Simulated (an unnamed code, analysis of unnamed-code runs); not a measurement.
**How often does F try the jump in Ba2ZnF6 (I4/mmm)?**

Aim: the prefactor of a hop in Ba2ZnF6 (I4/mmm) (V_F hop (2.9 Å), charge 0) from the modes of the moving atom at the start and at the top of a path found beforehand. Model: a cell of 54 host atoms with 1 F taken out.

Calculated with the unnamed code; plane-wave PAW DFT, PBEsol; finite-difference force constants of the moving atom alone.

### 1. Starting point

The cell holds 53 atoms: 12 Ba, 6 Zn and 35 F. Cell: a = 8.214 Å, b = 12.321 Å, c = 8.445 Å, α = 104.1°, β = 104.1°, γ = 90.0°. It derives from Ba2ZnF6 (space group I4/mmm). Nearest the centre at fractional (0.375, 0.583, 0.000): Zn12 at 1.45 Å, F24 at 1.47 Å, F14 at 2.33 Å, F13 at 2.41 Å, Ba46 at 2.82 Å, Ba10 at 2.85 Å, F53 at 3.13 Å, Zn39 at 3.16 Å.

The cell's shortest repeat is 8.2 Å.

### 2. Vibrations of the moving atom at the start point

Harmonic transition-state theory takes the prefactor from the modes at the minimum and at the top. Only the moving atom is displaced, by 0.02 Å, which takes six displaced runs and a reference; the host's atoms are held.

File q0_M1.start.modes/input.yaml:

```yaml
crystal:
  lattice:
    - [0.0, -8.21403502, 0.0]
    - [12.32105253, 0.0, 0.0]
    - [-2.05350875, 2.05350875, 7.92981408]
  atoms:
    - { symbol: Ba, position: [0.42149132, 0.27953023, 0.69281498] }
    - { symbol: Ba, position: [0.0702722, 0.05188537, 0.30606352] }
    - { symbol: Zn, position: [0.24906667, 0.16703083, -0.00157453] }
    - { symbol: F, position: [0.3124957, 0.20590952, 0.24121153] }
    - { symbol: F, position: [0.18475597, 0.12957626, 0.75545432] }
    - { symbol: F, position: [0.29777022, 0.00037381, -0.01105892] }
    - { symbol: F, position: [0.12389971, 0.25199413, 0.50000183] }
    - { symbol: F, position: [0.37201842, 0.0826508, 0.49781725] }
    - { symbol: F, position: [0.00032617, 0.12791808, 0.00204951] }
    - { symbol: Ba, position: [0.42700397, 0.61664937, 0.69261346] }
    - { symbol: Ba, position: [0.07569537, 0.38411705, 0.30004555] }
    - { symbol: Zn, position: [0.25370383, 0.49914161, 0.00428009] }
    - { symbol: F, position: [0.33330129, 0.531604, 0.24514892] }
    - { symbol: F, position: [0.20044773, 0.46374315, 0.76255067] }
    - { symbol: F, position: [0.19645119, 0.33151866, -0.00224522] }
    - { symbol: F, position: [0.12535366, 0.58252287, 0.49653376] }
    - { symbol: F, position: [0.37563273, 0.41586806, 0.50010437] }
    - { symbol: F, position: [0.00223715, 0.52101405, 0.00957515] }
    - { symbol: Ba, position: [0.42166627, 0.94856317, 0.69225893] }
    - { symbol: Ba, position: [0.07488383, 0.71716159, 0.30060491] }
    - { symbol: Zn, position: [0.25464221, 0.83555459, 0.00164619] }
    - { symbol: F, position: [0.27177268, 0.8847164, 0.23893538] }
    - { symbol: F, position: [0.22291074, 0.78565764, 0.76170062] }
    - { symbol: F, position: [0.25481261, 0.67085681, 0.01996344] }
    - { symbol: F, position: [0.12251901, 0.91667937, 0.51004569] }
    - { symbol: F, position: [0.37371509, 0.74796747, 0.48647218] }
    - { symbol: F, position: [-0.0113276, 0.83768127, -0.04657826] }
    - { symbol: Ba, position: [0.92368525, 0.28250949, 0.70024338] }
    - { symbol: Ba, position: [0.56885948, 0.0493374, 0.29554023] }
    - { symbol: Zn, position: [0.75007341, 0.16756512, 0.00216025] }
    - { symbol: F, position: [0.80872539, 0.21135244, 0.24541982] }
    - { symbol: F, position: [0.68796373, 0.12201215, 0.75888117] }
    - { symbol: F, position: [0.70886898, 0.00358391, 0.01209195] }
    - { symbol: F, position: [0.62397697, 0.24644055, 0.50120499] }
    - { symbol: F, position: [0.86888034, 0.0835157, 0.49766512] }
    - { symbol: F, position: [0.49948085, 0.20568978, -0.00060373] }
    - { symbol: Ba, position: [0.93402591, 0.61655635, 0.70809776] }
    - { symbol: Ba, position: [0.58271245, 0.38268651, 0.31324028] }
    - { symbol: Zn, position: [0.73658232, 0.49660163, -0.00233578] }
    - { symbol: F, position: [0.80282004, 0.54184344, 0.24241754] }
    - { symbol: F, position: [0.68901903, 0.44892998, 0.75433597] }
    - { symbol: F, position: [0.80564997, 0.33042259, 0.00188031] }
    - { symbol: F, position: [0.63586647, 0.5843948, 0.51151497] }
    - { symbol: F, position: [0.88141478, 0.41830769, 0.5071333] }
    - { symbol: Ba, position: [0.91773385, 0.9514315, 0.69640615] }
    - { symbol: Ba, position: [0.58245336, 0.71364866, 0.30421632] }
    - { symbol: Zn, position: [0.74574322, 0.83465109, -0.00170918] }
    - { symbol: F, position: [0.84473367, 0.86819573, 0.23769366] }
    - { symbol: F, position: [0.65946252, 0.80291131, 0.75710828] }
    - { symbol: F, position: [0.74118561, 0.6641141, -0.02331195] }
    - { symbol: F, position: [0.62236324, 0.91469479, 0.48708981] }
    - { symbol: F, position: [0.87899061, 0.74986219, 0.50974952] }
    - { symbol: F, position: [0.51442264, 0.82984966, 0.05536966] }
  symmetry: { detect: false }
basis:
  ecutwfc: 420
  xc_grid: 2
hamiltonian:
  xc: pbesol
kpoints:
  mp_grid: { grid: [1, 1, 1], shift: [0.25, 0.25, 0.25] }
magnetization:
  spin_polarized: true
  initial_magnetization: 1
  spin_locking: { lock_magnetization: hard }
scf:
  occupations: { method: fixed }
  max_iter: 120
phonons:
  supercell: [1, 1, 1]
  displaced_sites: [23]
  amplitude: 0.02
```

Run with:

```console
> dft run input.yaml --threads 4 --pin off --max-ram 14131MiB --backend cpu --events-out ev --progress --plain --runs-dir out
```

Numbers of over 12 decimals in the logs are rounded to 6 here.

Log:

```text
[... repeated set-up lines and file paths are left out, and long positions are rounded to six places ...]
Engine: dft, aarch64-unknown-linux-gnu
Pseudopotentials: kind: paw
Pseudopotential: Ba, paw, valence charge 10, recommended cutoff 420 eV (normal), Ba.paw
Pseudopotential: Zn, paw, valence charge 12, recommended cutoff 420 eV (normal), Zn.paw
Pseudopotential: F, paw, valence charge 7, recommended cutoff 420 eV (normal), F.paw
Functional definition: PBEsol
  exchange = pbesol_x
  correlation = pbesol_c
Crystal: 53 atoms, lattice volume = 802.541 Å³
Basis set: ecut = 420 eV, 15695 PW (Γ), exchange–correlation on 120×180×120 points (8 copies of the dense FFT grid, shifted against one another)
Bands: 272, of which v1, the nominal top of the filled ones, is band 219 counted from 1 (218 counted from 0)
Symmetry: 1 space group operations
k-points: 1
Non-local potential: Ba, projectors of the file, l = 0: 3, l = 1: 2, l = 2: 2, l = 3: 2
Non-local potential: Zn, projectors of the file, l = 0: 2, l = 1: 2, l = 2: 3, l = 3: 1
Non-local potential: F, projectors of the file, l = 0: 2, l = 1: 2, l = 2: 1
PAW form: soft (Blöchl's): semilocal exchange-correlation on the pseudo side does not see the compensation charge
PAW frozen core: Ba, regenerated for the run's functional, and the local potential with it (the file was generated under x = pbe(κ = 0.804, μ = 0.219515), c = pbe(β = 0.066725))
PAW frozen core: Zn, regenerated for the run's functional, and the local potential with it (the file was generated under x = pbe(κ = 0.804, μ = 0.219515), c = pbe(β = 0.066725))
PAW frozen core: F, regenerated for the run's functional, and the local potential with it (the file was generated under x = pbe(κ = 0.804, μ = 0.219515), c = pbe(β = 0.066725))
PAW one-centre angular grid: Ba, 194 points (default); XC on 64 Gauss nodes
PAW one-centre angular grid: Zn, 590 points (default); XC on 64 Gauss nodes
PAW one-centre angular grid: F, 110 points (default); XC on 64 Gauss nodes
Initial density: superposition of atomic densities (chi_scale 0.1, normalization cell, long waves kept (reshape's long-wave potential 0.43 eV rms))
Starting moments: Σ|m| = 1 μB on 53 of 53 sites
Initial wavefunctions: pseudopotential atomic-orbital guess
Functional: x = pbesol(κ = 0.804, μ = 0.123457), c = pbesol(β = 0.046)
SCF 1 converged in 13 iterations: F = -118130.442860 eV  dr2 = 8.53e-8
  greatest PAW one-centre occupation: 0.994 electrons in one spin orbital (limit 2), on the Zn atom at site 29 (counted from 0), in its partial waves of l = 2
a single point of the input's cell can leave the moments in the input for a lower state (scf.lower_state_search): this run first made a single point of its cell. [...]
Initial density: read from a saved state, or passed on in memory by an earlier SCF of this step, an earlier step, the calling program or the single point that the run made first
Stability of the state it starts from, as read at its close in the collinear treatment: not read negative (Ritz values of 1 − χ₀K, real part plus size of imaginary part, from 0.83 to 1.0, by its mixing steps under no symmetry); [...]
Starting moments: Σ|m| = 1 μB on 53 of 53 sites; this step starts from the density that it was given
iter 1 solved again at ethr=1.69e-7 eV; its pass at ethr=3.10e-3 eV (dr2=7.40e-4 eV) is discarded
SCF iter   1: F=—  HF=-118130.442153 eV  |F-HF|=—  |Δ(HF+E_count)|=         —  Δρ=1.78e-6 (↑1.73e-6 ↓1.78e-6)  dr2=8.76e-8  dr2_m=1.40e-10  M=1.000 μB ∫|m|=1.024 μB  β_m=0.30  ethr=1.69e-7  ⟨swp⟩=3.0  Hψ=3334  notcnv=0  defer=102
eigensolver tolerance schedule: the retry pair's looser diagonalisation over-reported the residual by 8440.90 of it (diagonalisation noise at 0.85 of the residual, at the tolerance the schedule requests for it); [...]
preconditioner: auto → Resta (q_TF=auto, 2.465 Å⁻¹)  ε∞=4.0  [insulator: Δε(μ)=2.165 eV  Ē_g=15.884 eV  n_scr=198 (ndim 8)  ℏωp=27.4 eV  f_vac=0.009  ε∞_Penn≈4.0]
spin=Collinear: Resta preconditioning applied to the charge; magnetization (m = ρ↑ − ρ↓) channel mixes plain (no charge-response kernel on spin).
SCF iter   2: F=—  HF=-118130.442860 eV  |F-HF|=—  |Δ(HF+E_count)|=   7.07e-4  Δρ=1.02e-6 (↑1.00e-6 ↓1.02e-6)  dr2=4.29e-8  dr2_m=3.20e-11  M=1.000 μB ∫|m|=1.024 μB  β_m=0.45  ethr=2.00e-11  ⟨swp⟩=3.0  Hψ=1241  notcnv=0  defer=102
SCF iter   3: F=—  HF=-118130.442860 eV  |F-HF|=—  |Δ(HF+E_count)|=   1.94e-8  Δρ=5.83e-7 (↑5.79e-7 ↓5.83e-7)  dr2=1.63e-8  dr2_m=5.04e-12  M=1.000 μB ∫|m|=1.024 μB  β_m=0.63  ethr=9.81e-12  ⟨swp⟩=2.5  Hψ=796  notcnv=0  defer=102
SCF iter   4: F=-118130.442860 eV  HF=-118130.442860 eV  |F-HF|=5.82e-11  |Δ(HF+E_count)|=   9.95e-9  Δρ=1.74e-7 (↑1.73e-7 ↓1.74e-7)  dr2=7.42e-10  dr2_m=3.40e-12  M=1.000 μB ∫|m|=1.024 μB  ethr=1.00e-12  ⟨swp⟩=14.0  Hψ=3762  notcnv=0
SCF 2 converged in 4 iterations: F = -118130.442860 eV  dr2 = 7.42e-10
Initial density: handed on by an earlier stage of this run
Initial wavefunctions: those handed on with the density
iter 1 solved again at ethr=1.89e-7 eV; its pass at ethr=3.10e-3 eV (dr2=8.25e-4 eV) is discarded
[...]
SCF 4 converged in 7 iterations: F = -118130.441237 eV  dr2 = 6.66e-11
[...]
SCF 5 converged in 9 iterations: F = -118130.442570 eV  dr2 = 4.14e-11
[...]
SCF 6 converged in 7 iterations: F = -118130.442591 eV  dr2 = 4.94e-11
[...]
SCF iter   8: F=—  HF=-118130.442604 eV  |F-HF|=—  |Δ(HF+E_count)|=  8.59e-10  Δρ=1.90e-7 (↑1.89e-7 ↓1.90e-7)  dr2=7.50e-10  dr2_m=1.86e-13  M=1.000 μB ∫|m|=1.024 μB  β_m=0.66  ethr=1.02e-12  ⟨swp⟩=2.0  Hψ=723  notcnv=0  defer=92
SCF iter   9: F=-118130.442604 eV  HF=-118130.442604 eV  |F-HF|=5.82e-11  |Δ(HF+E_count)|=  1.02e-10  Δρ=3.27e-8 (↑3.26e-8 ↓3.27e-8)  dr2=3.14e-11  dr2_m=4.20e-14  M=1.000 μB ∫|m|=1.024 μB  ethr=1.00e-12  ⟨swp⟩=3.0  Hψ=1852  notcnv=0
SCF 7 converged in 9 iterations: F = -118130.442604 eV  dr2 = 3.14e-11
iter 1 solved again at ethr=4.05e-9 eV; its pass at ethr=3.10e-3 eV (dr2=1.77e-5 eV) is discarded
SCF iter   1: F=—  HF=-118130.442509 eV  |F-HF|=—  |Δ(HF+E_count)|=         —  Δρ=3.09e-5 (↑3.09e-5 ↓3.08e-5)  dr2=1.03e-5  dr2_m=1.89e-8  M=1.000 μB ∫|m|=1.024 μB  β_m=0.30  ethr=4.05e-9  ⟨swp⟩=3.0  Hψ=1782  notcnv=0  defer=92
SCF iter   2: F=—  HF=-118130.442507 eV  |F-HF|=—  |Δ(HF+E_count)|=   1.98e-6  Δρ=1.62e-5 (↑1.62e-5 ↓1.62e-5)  dr2=1.73e-6  dr2_m=8.71e-9  M=1.000 μB ∫|m|=1.024 μB  β_m=0.39  ethr=2.36e-9  ⟨swp⟩=2.0  Hψ=863  notcnv=0  defer=92
SCF iter   3: F=—  HF=-118130.442507 eV  |F-HF|=—  |Δ(HF+E_count)|=   1.74e-8  Δρ=7.24e-6 (↑7.18e-6 ↓7.24e-6)  dr2=3.11e-7  dr2_m=2.07e-9  M=1.000 μB ∫|m|=1.024 μB  β_m=0.66  ethr=3.95e-10  ⟨swp⟩=2.0  Hψ=863  notcnv=0  defer=92
SCF iter   4: F=—  HF=-118130.442507 eV  |F-HF|=—  |Δ(HF+E_count)|=   4.58e-8  Δρ=6.01e-7 (↑6.01e-7 ↓6.00e-7)  dr2=6.05e-9  dr2_m=3.88e-12  M=1.000 μB ∫|m|=1.024 μB  β_m=0.58  ethr=7.12e-11  ⟨swp⟩=2.0  Hψ=770  notcnv=0  defer=92
SCF iter   5: F=—  HF=-118130.442507 eV  |F-HF|=—  |Δ(HF+E_count)|=   2.24e-9  Δρ=2.81e-7 (↑2.81e-7 ↓2.81e-7)  dr2=1.13e-9  dr2_m=2.12e-12  M=1.000 μB ∫|m|=1.024 μB  β_m=0.71  ethr=1.38e-12  ⟨swp⟩=2.0  Hψ=859  notcnv=0  defer=92
SCF iter   6: F=—  HF=-118130.442507 eV  |F-HF|=—  |Δ(HF+E_count)|=  7.28e-11  Δρ=1.07e-7 (↑1.06e-7 ↓1.07e-7)  dr2=2.42e-10  dr2_m=1.66e-13  M=1.000 μB ∫|m|=1.024 μB  β_m=0.69  ethr=1.00e-12  ⟨swp⟩=2.0  Hψ=715  notcnv=0  defer=92
SCF iter   7: F=-118130.442507 eV  HF=-118130.442507 eV  |F-HF|=0.00e0  |Δ(HF+E_count)|=  1.46e-11  Δρ=4.45e-8 (↑4.43e-8 ↓4.45e-8)  dr2=4.54e-11  dr2_m=2.80e-14  M=1.000 μB ∫|m|=1.024 μB  ethr=1.00e-12  ⟨swp⟩=4.0  Hψ=1595  notcnv=0
SCF 8 converged in 7 iterations: F = -118130.442507 eV  dr2 = 4.54e-11
SCF converged after 4 iterations
Magnetization: 1.0000 μB (219.0000 up, 218.0000 down)
Absolute magnetization: 1.0379 μB (∫|ρ↑−ρ↓|, with the PAW one-centre terms)
Spin contamination: 0.0015 ħ² per cell (⟨S²⟩ above its minimum at these occupations)
Per-site moments (μB) at R_I (Å): [(0.00882145, 1.051109), (2.2687911690897054e-5, 1.051797), (0.000404043, 0.794260), [... 50 left out ...]
Free energy (F): -118130.442860 eV
Harris-Foulkes:  -118130.442860 eV  (|F-HF|=5.82e-11)
Internal energy: -118130.442860 eV  (E = F + TS)
E sigma→0 (E₀):  -118130.442860 eV
Fermi energy:    8.797151 (↑ 8.797151, ↓ 5.453326) eV
--- Per-component energies (eV) ---
  E_band       = -897.966887
  E_kinetic    = 10044.857039
  E_local      = -35155.721709  (includes V_loc(G=0)·N_el)
  E_nonlocal   = 7026.963269
  E_hartree    = 13945.801685
  E_xc         = -5579.625714
  E_vxc        = -5507.073810  (∫ρ·V_xc dr)
  E_paw        = -79252.054722  (= ΣΔE_a)
  E_vpaw       = -5198.664424  (= ΣTr[D̂ρ^β])
  E_aug_tail   = 0.069012  (compensation charges beyond the density's cutoff)
  E_ewald      = -29168.818539
  E_core_change = 8.086820  (= ΣΔE_core)
  E_smearing   = -0.000000  (= −TS)
  E_closure    = 0.000000  (closes the sum)
  Σ components = -118130.442860   (vs F -118130.442860, Δ=0.00e0)
--- Forces (eV/Å), atoms counted from 1 ---
  atom   1  Ba    -0.00407987     0.00064252    -0.00167565
  atom   2  Ba     0.00170682    -0.00472964    -0.00085592
  [... 7 atoms left out ...]
  atom  10  Ba     0.00221366    -0.00270201    -0.00444979
  [... 1 atom left out ...]
  atom  12  Zn     0.00117650     0.00756879     0.00264866
  atom  13  F     -0.00093248    -0.00118923    -0.00576422
  atom  14  F     -0.00235029     0.00045032     0.00231926
  [... 3 atoms left out ...]
  atom  18  F     -0.00074209    -0.00700910    -0.00151032
  [... 5 atoms left out ...]
  atom  24  F     -0.00495080    -0.00046524     0.00249023
  [... 14 atoms left out ...]
  atom  39  Zn    -0.00282217    -0.00508911     0.00404271
  [... 6 atoms left out ...]
  atom  46  Ba     0.00193547     0.00531353     0.00383033
  [... 3 atoms left out ...]
  atom  50  F      0.00640801    -0.00024872    -0.00077720
  [... 2 atoms left out ...]
  atom  53  F      0.00156150     0.00111312    -0.00117330
  max |Σ_I F_I| component: 3.01e-6 eV/Å
--- Band table (eV) ---
  k-point 0 ↑: bands = ["-18.5804", "-18.5008", "-18.4454", "-18.3936", [... 264 left out ...] "15.0762", "15.1039", "15.1779", "15.2060"]
  k-point 0 ↓: bands = ["-18.5774", "-18.4984", "-18.4423", "-18.3914", [... 264 left out ...] "15.0945", "15.1219", "15.1996", "15.2241"]
--- Phonons: 6 displaced members + reference (amplitude 0.02 Å, Σ member SCF iterations 49) ---
  symmetry images taken by strict's conditions (phonons.symmetry_images: auto; settled by no image being taken that strict refuses)
  force constants formed among 1 of 53 sites (F 23); the other 52 at rest. The modes move the named sites alone.
  the frequencies, the zero-point energy and the sums are of the block with the acoustic sum rule laid on its rows. Row sums over every site: 4.5e-5 eV/Å² at the most
  transpose residual: 8.3e-5 eV/Å²
  largest component of a force at the reference: 5.0e-3 eV/Å on a named site, 7.6e-3 eV/Å on a site at rest
  frequencies among the named sites at Γ of the cell (cm⁻¹): 137.68 147.68 353.08
  unstable modes among the named sites: 0
  frequencies as built, with no sum rule (cm⁻¹): 137.69 147.68 353.08
  zero-point energy: 0.039578 eV/cell   skipped modes (ω ≤ 0): 0
  not written: the harmonic force-constant file, the file of eigenvectors (these modes' are written with the force constants), the density of states and the dispersion, which are of every site
```

Elapsed: 2.7 min, on 4 threads of Arm Neoverse V2, shared host; peak memory 2.4 GiB; 11 min of CPU time.

This step gave:

```yaml
free_energy: -118130.4429 eV
total_moment: 1 μB
integral_of_the_absolute_spin_density: 1.038 μB
spin_contamination: 0.001541
frequencies_of_moving_atom: 137.7, 147.7, 353.1 cm⁻¹ (negative: imaginary)
```

The three modes are 138, 148 and 353 cm⁻¹: all real, a minimum for this atom with the others held.

[end of part 1 of 2]

[Logs are printed without paths, hosts, clocks, repeated set-up lines and the standing remarks that a program may print on its own settings, such as how far it seeks lower states.]

[Hosts, paths, dates, database ids (printed as entryN), source tags and the programs' standing remarks are cut or masked in the printed files.]
